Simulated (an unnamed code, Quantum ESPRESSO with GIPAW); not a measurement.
# Two fields, one site: δ_iso and P_Q of 11B in B6P

The line of one B site of B6P (atom 3; 6 B neighbours; site symmetry m) is simulated from calculated parameters (GIPAW shift with PBEsol, against BF3.Et2O; field gradient by the unnamed code). Under fast MAS the central transition of 11B (spin 3/2, |γ|/2π = 13.6630 MHz/T) has its centre of gravity at -2.77 ppm at 11.7 T and at -1.62 ppm at 18.8 T. The cell is the R-3m form of a database entry, atoms relaxed, static and at 0 K.

**Task.** Recover the isotropic shift and the quadrupolar product P_Q. What does that say of C_Q?

1. The centre of gravity is δ_cg = δ_iso − (3/40) F (P_Q/ν0)² × 10⁶, with F = [I(I+1) − 3/4]/[I²(2I−1)²] = 0.3333: a straight line in 1/ν0².

2. ν0 = 159.86 and 256.86 MHz, so 1/ν0² = 3.9132e-05 and 1.5156e-05 MHz⁻².

3. The slope is (-2.77 + 1.62) / (3.9132e-05 − 1.5156e-05) = -4.7964e+04 ppm MHz², and the intercept δ_iso = -1.62 − slope × 1.5156e-05 = -0.9 ppm.

4. P_Q = √(−slope / [(3/40) F × 10⁶]) = 1.39 MHz.

5. P_Q = |C_Q|√(1 + η²/3), so |C_Q| lies between 1.20 (η = 1) and 1.39 MHz (η = 0); the shape of the line settles η. The calculation has |C_Q| = 1.37 MHz, η_Q = 0.20 and δ_iso = -0.9 ppm. Reading the 11.7 T position as the shift would be off by -1.9 ppm.

Measured cost of this study's runs, whether or not they are used above (PBEsol, B6P, 14 atoms, k-mesh 6×6×6), on shared hosts:

| program | run | cutoff | hardware | wall time |
| --- | --- | --- | --- | --- |
| unnamed code | SCF and fields at the nuclei | 420 eV | 4 threads of Arm Neoverse V1 | 1.6 s |

Each time is that of one step. Some steps read the files of earlier runs, which need not all be listed here.

[Hosts, paths, dates, database ids (printed as entryN), source tags and the programs' standing remarks are cut or masked in the printed files.]

[This study's Quantum ESPRESSO runs used a patched development version (8.0dev).]
